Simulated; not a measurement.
**CdO (Monteponite, Fm-3m): cost and accuracy of phonon frequencies**

Wanted: the same phonon run on CdO (Monteponite, Fm-3m) at several levels of theory.

Method: DFT PBEsol, scalar-relativistic, plane waves, PAW; PAW set soft_1, in the first sound run; inputs show where later runs differ.

**Measured values to reproduce.**

For CdO, rocksalt (literature value from the 1960s), “Correlations of charge neutrality level with electronic structure and p-d hybridization” (2017, pmc:5244377) quotes earlier work: infrared mode (zone-centre TO) 262 cm⁻¹ [Literature value from 1960s infrared work, described only as suggested; sample details …].

### 1. Starting point

Symmetry: Fm-3m, No. 225, cubic system. The conventional cell has a = 4.699 Å, b = 4.699 Å, c = 4.699 Å, α = 90.00°, β = 90.00°, γ = 90.00°. Nearest to Cd lie 6 O at 2.35 Å. Nearest to O lie 6 Cd at 2.35 Å. Farther neighbours and most contacts between anions are not listed.

### 2. Relaxation

The cell and atoms are relaxed, since residual forces and stress would shift the frequencies.

The input, input.yaml:

```yaml
crystal:
  lattice:
    - [0.0, 2.3495, 2.3495]
    - [2.3495, 0.0, 2.3495]
    - [2.3495, 2.3495, 0.0]
  atoms:
    - { symbol: Cd, position: [0.0, 0.0, 0.0] }
    - { symbol: O, position: [0.5, 0.5, 0.5] }
kpoints:
  mp_grid: { grid: [16, 16, 16] }
hamiltonian:
  xc: pbesol
  pseudopotentials: { kind: paw, paw: { folder: soft_1 }, xc_functional: pbe }
scf:
  occupations: { method: gaussian, width: 0.1 }
output:
  forces: true
  stress: true
  eigenvalues: true
  write_density: true
  write_potential: true
  elf: true
  volumetric_format: npy
relax:
  adjacent_minimum: "off"
  f_tol: 0.005
  max_steps: 80
  cell: { stress_tol: 0.05 }
```

The run is started by

```
$ dft run input.yaml --threads 4 --pin off --max-ram 16384MiB --backend cpu --events-out ev --progress --plain --runs-dir out
```

Numbers of over 12 decimals in the logs are rounded to 6 here.

What it wrote:

```text
Engine: dft, aarch64-unknown-linux-gnu
Pseudopotentials: kind: paw
Pseudopotential: Cd, paw, valence charge 20, recommended cutoff 420 eV (normal), soft_1/Cd.paw
Pseudopotential: O, paw, valence charge 6, recommended cutoff 420 eV (normal), soft_1/O.paw
Functional definition: PBEsol
  exchange = pbesol_x
  correlation = pbesol_c
Crystal: 2 atoms, lattice volume = 25.939 Å³
Basis set: ecut = 420 eV, 531 PW (Γ), exchange–correlation on 48×48×48 points (8 copies of the dense FFT grid, shifted against one another)
Bands: 17, of which v1, the nominal top of the filled ones, is band 13 counted from 1 (12 counted from 0)
Symmetry: 48 space group operations
Space group: Fm-3m (ITA 225), of the structure as read, at distance tolerance 3.0e-5 Å
k-points: 145 of 4096
Non-local potential: Cd, projectors of the file, l = 0: 3, l = 1: 2, l = 2: 2, l = 3: 1
Non-local potential: O, projectors of the file, l = 0: 2, l = 1: 2, l = 2: 1
PAW form: soft (Blöchl's): semilocal exchange-correlation on the pseudo side does not see the compensation charge
PAW frozen core: Cd, regenerated for the run's functional, and the local potential with it (the file was generated under x = pbe(κ = 0.804, μ = 0.219515), c = pbe(β = 0.066725))
PAW frozen core: O, regenerated for the run's functional, and the local potential with it (the file was generated under x = pbe(κ = 0.804, μ = 0.219515), c = pbe(β = 0.066725))
PAW one-centre angular grid: Cd, 590 points (default); XC on 64 Gauss nodes
PAW one-centre angular grid: O, 110 points (default); XC on 64 Gauss nodes
Initial density: superposition of atomic densities (chi_scale 0.1, normalization cell, long waves kept (reshape's long-wave potential 0.00 eV rms))
Initial wavefunctions: pseudopotential atomic-orbital guess
Functional: x = pbesol(κ = 0.804, μ = 0.123457), c = pbesol(β = 0.046)
SCF iter   1: F=—  HF=-8745.035915 eV  |F-HF|=—  |Δ(HF+E_count)|=         —  Δρ=9.74e-2  dr2=1.81e0  ethr=3.10e-3  ⟨swp⟩=4.2  Hψ=10581  notcnv=0
preconditioner: auto → none  [insulator: Δε(μ)=0.394 eV  Ē_g=15.913 eV  σ=0.100 eV  W_gap=0.56  n_scr=14 (ndim 8)  ℏωp=30.9 eV  f_vac=0.000  D(μ)=0.18/eV (n_scr^D=0)  ε∞_Penn≈4.8]
SCF iter   2: F=—  HF=-8744.560736 eV  |F-HF|=—  |Δ(HF+E_count)|=   4.75e-1  Δρ=2.76e-2  dr2=7.81e-2  ethr=3.10e-3  ⟨swp⟩=2.0  Hψ=5365  notcnv=0
SCF iter   3: F=—  HF=-8744.550979 eV  |F-HF|=—  |Δ(HF+E_count)|=   9.76e-3  Δρ=9.06e-3  dr2=7.82e-3  ethr=3.00e-4  ⟨swp⟩=2.9  Hψ=5782  notcnv=0
SCF iter   4: F=—  HF=-8744.553825 eV  |F-HF|=—  |Δ(HF+E_count)|=   2.85e-3  Δρ=2.17e-3  dr2=5.37e-4  ethr=3.01e-5  ⟨swp⟩=2.1  Hψ=2907  notcnv=0
SCF iter   5: F=—  HF=-8744.554117 eV  |F-HF|=—  |Δ(HF+E_count)|=   2.92e-4  Δρ=1.33e-4  dr2=2.94e-6  ethr=2.07e-6  ⟨swp⟩=2.0  Hψ=3908  notcnv=0
SCF iter   6: F=—  HF=-8744.554111 eV  |F-HF|=—  |Δ(HF+E_count)|=   6.18e-6  Δρ=1.04e-5  dr2=1.98e-8  ethr=3.85e-10  ⟨swp⟩=5.8  Hψ=14386  notcnv=0
SCF iter   7: F=-8744.554111 eV  HF=-8744.554111 eV  |F-HF|=6.00e-11  |Δ(HF+E_count)|=   1.22e-9  Δρ=9.18e-7  dr2=1.10e-10  ethr=7.63e-11  ⟨swp⟩=4.0  Hψ=11827  notcnv=0
SCF 1 converged in 7 iterations: F = -8744.554111 eV  dr2 = 1.10e-10
  greatest PAW one-centre occupation: 1.000 electrons in one spin orbital (limit 2), on the Cd atom at site 0 (counted from 0), in its partial waves of l = 0
relax step   1: F+E_penalty+E_count = -8744.55411125 eV  Δ(F+E_penalty+E_count) = +0.000e0 eV  max|allowed force component| = 6.574e-30 eV/Å  Δτ_max = 0.0000 Å  P = -0.738 GPa  Ω = 25.939 Å³  (7 SCF iters, dr2 threshold 1.00e-7 eV, accepted)
Crystal: 2 atoms, lattice volume = 25.781 Å³
Initial density: handed on by an earlier stage of this run
Initial wavefunctions: those handed on with the density
iter 1 solved again at ethr=2.17e-7 eV; its pass at ethr=3.10e-3 eV (dr2=5.63e-5 eV) is discarded
SCF iter   1: F=—  HF=-8744.554737 eV  |F-HF|=—  |Δ(HF+E_count)|=         —  Δρ=4.47e-4  dr2=3.94e-5  ethr=2.17e-7  ⟨swp⟩=2.0  Hψ=13531  notcnv=0
preconditioner: auto → none  [insulator: Δε(μ)=0.171 eV  Ē_g=15.351 eV  σ=0.100 eV  W_gap=0.68  n_scr=14 (ndim 8)  ℏωp=31.0 eV  f_vac=0.000  D(μ)=0.12/eV (n_scr^D=0)  ε∞_Penn≈5.1]
SCF iter   2: F=—  HF=-8744.554728 eV  |F-HF|=—  |Δ(HF+E_count)|=   9.20e-6  Δρ=2.14e-4  dr2=6.80e-6  ethr=1.52e-7  ⟨swp⟩=2.1  Hψ=3348  notcnv=0
SCF iter   3: F=—  HF=-8744.554727 eV  |F-HF|=—  |Δ(HF+E_count)|=   7.32e-7  Δρ=4.58e-5  dr2=5.43e-7  ethr=2.61e-8  ⟨swp⟩=2.9  Hψ=4187  notcnv=0
iter 4 did not close the SCF: its close was put off for the readings that it lacked (scf_convergence_deferred on its scf_iter line)
SCF iter   4: F=-8744.554727 eV  HF=-8744.554727 eV  |F-HF|=4.53e-10  |Δ(HF+E_count)|=   6.27e-8  Δρ=8.77e-6  dr2=1.30e-8  ethr=2.09e-9  ⟨swp⟩=2.4  Hψ=3953  notcnv=0
iter 5 did not close the SCF: its close was put off for the readings that it lacked (scf_convergence_deferred on its scf_iter line)
SCF iter   5: F=-8744.554727 eV  HF=-8744.554727 eV  |F-HF|=1.82e-11  |Δ(HF+E_count)|=   1.88e-9  Δρ=9.08e-7  dr2=6.38e-11  ethr=4.99e-11  ⟨swp⟩=1.5  Hψ=2892  notcnv=0
SCF iter   6: F=-8744.554727 eV  HF=-8744.554727 eV  |F-HF|=1.82e-12  |Δ(HF+E_count)|=  1.27e-11  Δρ=4.76e-8  dr2=1.59e-13  ethr=1.00e-12  ⟨swp⟩=4.0  Hψ=10099  notcnv=0
SCF 2 converged in 6 iterations: F = -8744.554727 eV  dr2 = 1.59e-13
relax step   2: F+E_penalty+E_count = -8744.55472741 eV  Δ(F+E_penalty+E_count) = -6.162e-4 eV  max|allowed force component| = 5.522e-30 eV/Å  Δτ_max = 0.0000 Å  P = +0.161 GPa  Ω = 25.781 Å³  energy of the carried Pulay correction = +3.283e-4 eV  (6 SCF iters, dr2 threshold 2.00e-7 eV, accepted)
Crystal: 2 atoms, lattice volume = 25.809 Å³
iter 1 solved again at ethr=7.03e-9 eV; its pass at ethr=3.10e-3 eV (dr2=1.83e-6 eV) is discarded
SCF iter   1: F=—  HF=-8744.554683 eV  |F-HF|=—  |Δ(HF+E_count)|=         —  Δρ=8.08e-5  dr2=1.29e-6  ethr=7.03e-9  ⟨swp⟩=2.0  Hψ=13494  notcnv=0
preconditioner: auto → none  [insulator: Δε(μ)=0.171 eV  Ē_g=15.339 eV  σ=0.100 eV  W_gap=0.69  n_scr=14 (ndim 8)  ℏωp=31.0 eV  f_vac=0.000  D(μ)=0.12/eV (n_scr^D=0)  ε∞_Penn≈5.1]
SCF iter   2: F=—  HF=-8744.554683 eV  |F-HF|=—  |Δ(HF+E_count)|=   2.81e-7  Δρ=3.84e-5  dr2=2.21e-7  ethr=4.94e-9  ⟨swp⟩=2.1  Hψ=3376  notcnv=0
iter 3 did not close the SCF: its close was put off for the readings that it lacked (scf_convergence_deferred on its scf_iter line)
SCF iter   3: F=-8744.554683 eV  HF=-8744.554683 eV  |F-HF|=7.79e-9  |Δ(HF+E_count)|=   2.40e-8  Δρ=8.17e-6  dr2=1.74e-8  ethr=8.51e-10  ⟨swp⟩=2.9  Hψ=4192  notcnv=0
iter 4 did not close the SCF: its close was put off for the readings that it lacked (scf_convergence_deferred on its scf_iter line)
SCF iter   4: F=-8744.554683 eV  HF=-8744.554683 eV  |F-HF|=1.82e-11  |Δ(HF+E_count)|=   2.11e-9  Δρ=1.59e-6  dr2=4.26e-10  ethr=6.70e-11  ⟨swp⟩=2.4  Hψ=3966  notcnv=0
iter 5 did not close the SCF: its close was put off for the readings that it lacked (scf_convergence_deferred on its scf_iter line)
SCF iter   5: F=-8744.554683 eV  HF=-8744.554683 eV  |F-HF|=3.64e-12  |Δ(HF+E_count)|=  6.73e-11  Δρ=1.68e-7  dr2=2.17e-12  ethr=1.64e-12  ⟨swp⟩=1.4  Hψ=2784  notcnv=0
SCF iter   6: F=-8744.554683 eV  HF=-8744.554683 eV  |F-HF|=1.82e-12  |Δ(HF+E_count)|=  1.82e-12  Δρ=8.67e-9  dr2=5.18e-15  ethr=1.00e-12  ⟨swp⟩=3.1  Hψ=8727  notcnv=0
SCF 3 converged in 6 iterations: F = -8744.554683 eV  dr2 = 5.18e-15
relax step   3: F+E_penalty+E_count = -8744.55468276 eV  Δ(F+E_penalty+E_count) = +4.465e-5 eV  max|allowed force component| = 6.607e-30 eV/Å  Δτ_max = 0.0000 Å  P = -0.001 GPa  Ω = 25.809 Å³  energy of the carried Pulay correction = +2.695e-4 eV  (6 SCF iters, accepted)
Initial wavefunctions: pseudopotential atomic-orbital guess (no wavefunctions were taken with the density)
iter 1 solved again at ethr=9.46e-9 eV; its pass at ethr=3.10e-3 eV (dr2=2.46e-6 eV) is discarded
SCF iter   1: F=—  HF=-8744.554433 eV  |F-HF|=—  |Δ(HF+E_count)|=         —  Δρ=2.90e-5  dr2=3.29e-8  ethr=9.46e-9  ⟨swp⟩=3.1  Hψ=17218  notcnv=0
preconditioner: auto → none  [insulator: Δε(μ)=0.171 eV  Ē_g=15.340 eV  σ=0.100 eV  W_gap=0.69  n_scr=14 (ndim 8)  ℏωp=31.0 eV  f_vac=0.000  D(μ)=0.12/eV (n_scr^D=0)  ε∞_Penn≈5.1]
SCF iter   2: F=—  HF=-8744.554433 eV  |F-HF|=—  |Δ(HF+E_count)|=   2.35e-8  Δρ=1.30e-5  dr2=5.66e-9  ethr=1.27e-10  ⟨swp⟩=2.1  Hψ=3798  notcnv=0
SCF iter   3: F=—  HF=-8744.554433 eV  |F-HF|=—  |Δ(HF+E_count)|=   8.76e-9  Δρ=2.62e-6  dr2=4.72e-10  ethr=2.18e-11  ⟨swp⟩=2.0  Hψ=3772  notcnv=0
SCF iter   4: F=—  HF=-8744.554433 eV  |F-HF|=—  |Δ(HF+E_count)|=  1.93e-10  Δρ=5.14e-7  dr2=2.14e-11  ethr=1.82e-12  ⟨swp⟩=2.0  Hψ=4178  notcnv=0
iter 5 did not close the SCF: its close was put off for the readings that it lacked (scf_convergence_deferred on its scf_iter line)
SCF iter   5: F=-8744.554433 eV  HF=-8744.554433 eV  |F-HF|=1.82e-12  |Δ(HF+E_count)|=  1.27e-11  Δρ=7.05e-8  dr2=4.15e-13  ethr=1.00e-12  ⟨swp⟩=1.0  Hψ=2465  notcnv=0
iter 6 did not close the SCF: its close was put off for the readings that it lacked (scf_convergence_deferred on its scf_iter line)
SCF iter   6: F=-8744.554433 eV  HF=-8744.554433 eV  |F-HF|=1.82e-12  |Δ(HF+E_count)|=  1.82e-12  Δρ=3.45e-9  dr2=1.91e-15  ethr=1.00e-12  ⟨swp⟩=1.0  Hψ=2465  notcnv=0
iter 7 did not close the SCF: its close was put off for the readings that it lacked (scf_convergence_deferred on its scf_iter line)
SCF iter   7: F=-8744.554433 eV  HF=-8744.554433 eV  |F-HF|=0.00e0  |Δ(HF+E_count)|=  1.82e-12  Δρ=7.66e-10  dr2=9.99e-17  ethr=1.00e-12  ⟨swp⟩=1.0  Hψ=2465  notcnv=0
iter 8 did not close the SCF: its close was put off for the readings that it lacked (scf_convergence_deferred on its scf_iter line)
SCF iter   8: F=-8744.554433 eV  HF=-8744.554433 eV  |F-HF|=1.82e-12  |Δ(HF+E_count)|=  3.64e-12  Δρ=1.04e-10  dr2=2.72e-18  ethr=1.00e-12  ⟨swp⟩=1.0  Hψ=2465  notcnv=0
SCF iter   9: F=-8744.554433 eV  HF=-8744.554433 eV  |F-HF|=1.82e-12  |Δ(HF+E_count)|=    0.00e0  Δρ=3.74e-11  dr2=3.32e-19  ethr=1.00e-12  ⟨swp⟩=1.0  Hψ=5511  notcnv=0
SCF 4 converged in 9 iterations: F = -8744.554433 eV  dr2 = 3.32e-19
relax step   4: F+E_penalty+E_count = -8744.55443265 eV  Δ(F+E_penalty+E_count) = +2.501e-4 eV  max|allowed force component| = 4.799e-30 eV/Å  Δτ_max = 0.0000 Å  P = -0.017 GPa  Ω = 25.809 Å³  stress off target by 1.71e-2 GPa  SCF on the basis re-selected at this cell (its energy is not comparable with the rows above)  (9 SCF iters)
basis re-selected at this cell: Δ(F+E_penalty+E_count) = +2.501e-4 eV, ΔP = -0.016 GPa vs the last step (what re-selecting the basis moved, of the pressure what is left beyond the Pulay correction that the steps carried, after the strain that the cell walked since its last selection, with what the two solves' SCF thresholds leave and, on support functions, any second-order correction that the steps lacked; it is no m [...]
SCF converged after 9 iterations
Free energy (F): -8744.554433 eV
Harris-Foulkes:  -8744.554433 eV  (|F-HF|=1.82e-12)
Internal energy: -8744.553833 eV  (E = F + TS)
E sigma→0 (E₀):  -8744.554133 eV
Entropy (-TS):   -0.000600 eV (-0.300 meV/atom)
Fermi energy:    12.694870 eV
--- Per-component energies (eV) ---
  E_band       = -352.822018
  E_kinetic    = 607.750816
  E_local      = -3044.669286  (includes V_loc(G=0)·N_el)
  E_nonlocal   = 178.127746
  E_hartree    = 1396.825457
  E_xc         = -225.865859
  E_vxc        = -286.012907  (∫ρ·V_xc dr)
  E_paw        = -4187.683926  (= ΣΔE_a)
  E_vpaw       = -601.670453  (= ΣTr[D̂ρ^β])
  E_aug_tail   = 0.001152  (compensation charges beyond the density's cutoff)
  E_ewald      = -3469.417181
  E_core_change = 0.377249  (= ΣΔE_core)
  E_smearing   = -0.000600  (= −TS)
  E_closure    = -0.000000  (closes the sum)
  Σ components = -8744.554433   (vs F -8744.554433, Δ=0.00e0)
--- Forces (eV/Å), atoms counted from 1 ---
  atom   1  Cd    -0.00000000     0.00000000     0.00000000
  atom   2  O      0.00000000     0.00000000     0.00000000
  max |Σ_I F_I| component: 7.92e-30 eV/Å
--- Stress (GPa, compression-positive) ---
       -0.017066       0.000000       0.000000
        0.000000      -0.017066       0.000000
        0.000000       0.000000      -0.017066
  P = ⅓ Tr σ = -0.0171 GPa (-0.171 kbar)
--- Band table (eV; the first three rows and the last of 145) ---
  k-point 0: bands = [... 9 lower, 6.2608, 11.2067, 11.2067, 11.2067, 12.1138, 26.9196, 29.5403, 29.5403]
  k-point 1: bands = [... 9 lower, 6.2287, 10.7246, 11.2658, 11.2658, 12.6529, 26.5292, 28.9803, 29.1750]
  k-point 2: bands = [... 9 lower, 6.1692, 10.0544, 11.4305, 11.4305, 13.4992, 25.4228, 28.3388, 28.3388]
  k-point 144: bands = [... 9 lower, 6.8782, 9.5579, 9.5579, 10.7074, 18.5826, 21.4225, 21.4225, 23.2796]
--- Relaxed structure (3 steps of the walk, 3 accepted, 1 SCFs on fresh bases) ---
  F+E_penalty+E_count = -8744.55443265 eV   max|allowed force component| = 4.799e-30 eV/Å   (the final SCF, on the basis selected at the relaxed cell)
  cell:  # Å, volume = 25.8089 Å³
    - [0, 2.345561, 2.345561]
    - [2.345561, 0, 2.345561]
    - [2.345561, 2.345561, 0]
  atoms:
    - { symbol: Cd, position: [0, 0, 0] }
    - { symbol: O, position: [0.5, 0.5, 0.5] }
```

Run time: 4.4 s. Hardware: 4 threads of Arm Neoverse V1, shared host; peak memory 0.42 GiB; 16 s of CPU time.

The steps of the relaxation:

```
step  energy less that of the first step (eV)  largest force component (eV/Å)  pressure (GPa)  volume (Å³)
   1                                   0.0000                          0.0000           -0.74        25.94
   2                                  -0.0006                          0.0000            0.16        25.78
   3                                  -0.0006                          0.0000            0.00        25.81
  4*                                  -0.0003                          0.0000           -0.02        25.81
```

Relaxation steps marked * repeat the geometry before them on a plane-wave basis chosen anew for their cell, so energy and pressure can jump there.

The run keeps the 48 symmetry operations that it works with, so distortions that break them were not tested.

```
conventional cell, symmetrised  before  after  change
                         a (Å)   4.699  4.691  -0.2 %
                         b (Å)   4.699  4.691  -0.2 %
                         c (Å)   4.699  4.691  -0.2 %
              volume (Å³/atom)   12.97  12.90  -0.5 %
```

Final coordinates:

```cif
data_structure
_symmetry_space_group_name_H-M 'P 1'
_symmetry_Int_Tables_number 1
_cell_length_a 3.3171
_cell_length_b 3.3171
_cell_length_c 3.3171
_cell_angle_alpha 60.000
_cell_angle_beta 60.000
_cell_angle_gamma 60.000
_cell_volume 25.81
loop_
_atom_site_label
_atom_site_type_symbol
_atom_site_fract_x
_atom_site_fract_y
_atom_site_fract_z
_atom_site_occupancy
Cd1 Cd 0.00000 0.00000 0.00000 1
O2 O 0.50000 0.50000 0.50000 1
```

Numbers from this step:

| Item | Value |
| --- | --- |
| pressure | -0.01707 GPa |
| volume per atom | 12.90 Å³ |
| gap on the k-mesh | 0 eV |

Electrostatic potential energy in the ac plane of the conventional cell at fractional y = 0.000, with atoms of Cd and O within 0.2 Å of it. With pseudopotentials it is smooth inside the atoms' cores, unlike the true potential.

Ten even steps from '0' (-26 eV) to '9' (16 eV), each cell a mean:
```
12489500289631
34699965799853
67899999999987
99999876799999
57998533469996
02896311248950
01795310247940
14997422358972
89998654579998
89999988999998
45899988999865
23589721499742
02479400189531
```
Columns run along a (4.7 Å; values clipped at the 3rd and 97th percentile), rows up along c (4.7 Å), edges of the conventional cell, whose origin can differ from the input's. Atoms in or near the plane, at fractional coordinates: Cd at (0.00, 0.00), Cd at (0.50, 0.50), O at (0.50, 0.00), O at (0.00, 0.50).

Valence density in the ac plane of the conventional cell at fractional y = 0.000, with atoms of Cd and O within 0.2 Å of it. It is the smooth field of the valence electrons, not physical close to the nuclei.

Values in e/Å³, 13 rows by 14 columns, each cell a mean:
```
18  9  2  0  0  2  5  6  3  1  0  1  5 15
 5  3  1  0  0  1  1  2  1  0  0  0  2  4
 1  0  0  0  0  0  0  0  0  0  0  0  0  1
 0  0  0  0  0  0  1  1  0  0  0  0  0  0
 2  1  0  0  0  1  4  5  3  1  0  0  1  1
 6  3  1  0  1  5 14 18  9  2  0  0  2  5
 8  4  1  0  1  6 19 23 12  3  0  1  2  6
 4  2  1  0  1  3  9 11  6  1  0  0  1  3
 1  1  0  0  0  1  2  2  1  0  0  0  0  1
 0  0  0  0  0  0  0  0  0  0  0  0  0  0
 2  1  0  0  0  0  1  1  1  0  0  0  1  2
11  6  1  0  0  1  3  3  2  1  0  1  3  9
23 12  3  0  1  2  6  7  4  1  0  1  6 18
```
Columns run along a (4.7 Å), rows up along c (4.7 Å), edges of the conventional cell, whose origin can differ from the input's. Atoms in or near the plane, at fractional coordinates: Cd at (0.00, 0.00), Cd at (0.50, 0.50), O at (0.50, 0.00), O at (0.00, 0.50).

ELF in the ac plane of the conventional cell at fractional y = 0.000, with atoms of Cd and O within 0.2 Å of it. It is the smooth field of the valence electrons, not physical close to the nuclei.

Values, 13 rows by 14 columns, each cell a mean:
```
0.79 0.54 0.31 0.14 0.42 0.77 0.69 0.62 0.78 0.66 0.20 0.21 0.42 0.70
0.43 0.34 0.22 0.12 0.30 0.63 0.74 0.76 0.72 0.47 0.15 0.16 0.29 0.40
0.20 0.17 0.12 0.08 0.14 0.26 0.34 0.35 0.30 0.19 0.09 0.10 0.15 0.19
0.34 0.29 0.19 0.09 0.09 0.14 0.18 0.20 0.17 0.12 0.08 0.12 0.24 0.32
0.75 0.70 0.47 0.16 0.15 0.28 0.38 0.42 0.34 0.22 0.12 0.28 0.62 0.74
0.62 0.77 0.65 0.20 0.21 0.41 0.68 0.78 0.55 0.31 0.15 0.41 0.78 0.71
0.48 0.75 0.69 0.21 0.23 0.46 0.81 0.90 0.62 0.33 0.15 0.44 0.79 0.60
0.75 0.79 0.59 0.18 0.19 0.36 0.54 0.60 0.44 0.27 0.13 0.37 0.73 0.77
0.61 0.53 0.32 0.12 0.12 0.22 0.28 0.30 0.25 0.16 0.10 0.21 0.45 0.58
0.19 0.16 0.12 0.08 0.09 0.14 0.18 0.19 0.16 0.12 0.08 0.10 0.15 0.18
0.29 0.25 0.16 0.10 0.19 0.43 0.57 0.59 0.52 0.32 0.12 0.12 0.21 0.28
0.59 0.44 0.27 0.13 0.35 0.73 0.78 0.75 0.77 0.58 0.18 0.18 0.35 0.52
0.90 0.62 0.33 0.15 0.44 0.79 0.62 0.48 0.74 0.69 0.21 0.23 0.45 0.80
```
Columns run along a (4.7 Å), rows up along c (4.7 Å), edges of the conventional cell, whose origin can differ from the input's. Atoms in or near the plane, at fractional coordinates: Cd at (0.00, 0.00), Cd at (0.50, 0.50), O at (0.50, 0.00), O at (0.00, 0.50).

In this step the volume went from 12.97 to 12.90 Å³/atom.

### 3. Relaxing to small forces for the phonons

Phonons need a cell at rest on their own settings, so the relaxation is repeated with tight tolerances on forces and stress, using the mesh and the filling of the phonon run that follows.

input.yaml, the sections that differ from step 2:

```yaml
crystal:
  lattice:
    - [0.0, 2.3455606363, 2.3455606363]
    - [2.3455606363, 0.0, 2.3455606363]
    - [2.3455606363, 2.3455606363, 0.0]
  atoms:
    - { symbol: Cd, position: [0.0, 0.0, 0.0] }
    - { symbol: O, position: [0.5, 0.5, 0.5] }
scf:
  occupations: { method: methfessel_paxton, width: 0.2 }
output:
  forces: true
  stress: true
  eigenvalues: true
relax:
  adjacent_minimum: "off"
  f_tol: 0.001
  max_steps: 60
  cell: { stress_tol: 0.01 }
# kpoints, hamiltonian: as in step 2
```

What it wrote:

```text
[...]
Crystal: 2 atoms, lattice volume = 25.809 Å³
Basis set: ecut = 420 eV, 531 PW (Γ), exchange–correlation on 48×48×48 points (8 copies of the dense FFT grid, shifted against one another)
Bands: 17, of which v1, the nominal top of the filled ones, is band 13 counted from 1 (12 counted from 0)
Symmetry: 48 space group operations
[...]
k-points: 145 of 4096
[...]
k-point 144: bands = [... 9 lower, 6.8859, 9.5639, 9.5639, 10.7143, 18.5924, 21.4314, 21.4314, 23.2895]
--- Relaxed structure (2 steps of the walk, 2 accepted, 1 SCFs on fresh bases) ---
[...]
cell:  # Å, volume = 25.7995 Å³
    - [0, 2.345276, 2.345276]
    - [2.345276, 0, 2.345276]
    - [2.345276, 2.345276, 0]
  atoms:
    - { symbol: Cd, position: [0, 0, 0] }
    - { symbol: O, position: [0.5, 0.5, 0.5] }
[key lines of the parts left out:]
SCF converged after 4 iterations
Free energy (F): -8744.552898 eV
Fermi energy:    12.666396 eV
P = ⅓ Tr σ = 0.0081 GPa (0.081 kbar)
```

It took 2.9 s on 4 threads; peak memory 0.41 GiB; 10 s of CPU time.

Little changed from the start: no atom moved by 0.005 Å and no cell edge by 0.1 %.

This step gave:

```yaml
pressure: 0.008148 GPa
```

The forces vanish by symmetry and the pressure is 0.008 GPa, within the tolerances set. The cell now holds 12.90 Å³/atom.

[end of part 1 of 3]

[Logs are printed without paths, hosts, clocks, repeated set-up lines and the standing remarks that a program may print on its own settings, such as how far it seeks lower states.]

[Hosts, paths, dates, database ids (printed as entryN), source tags and the programs' standing remarks are cut or masked in the printed files.]
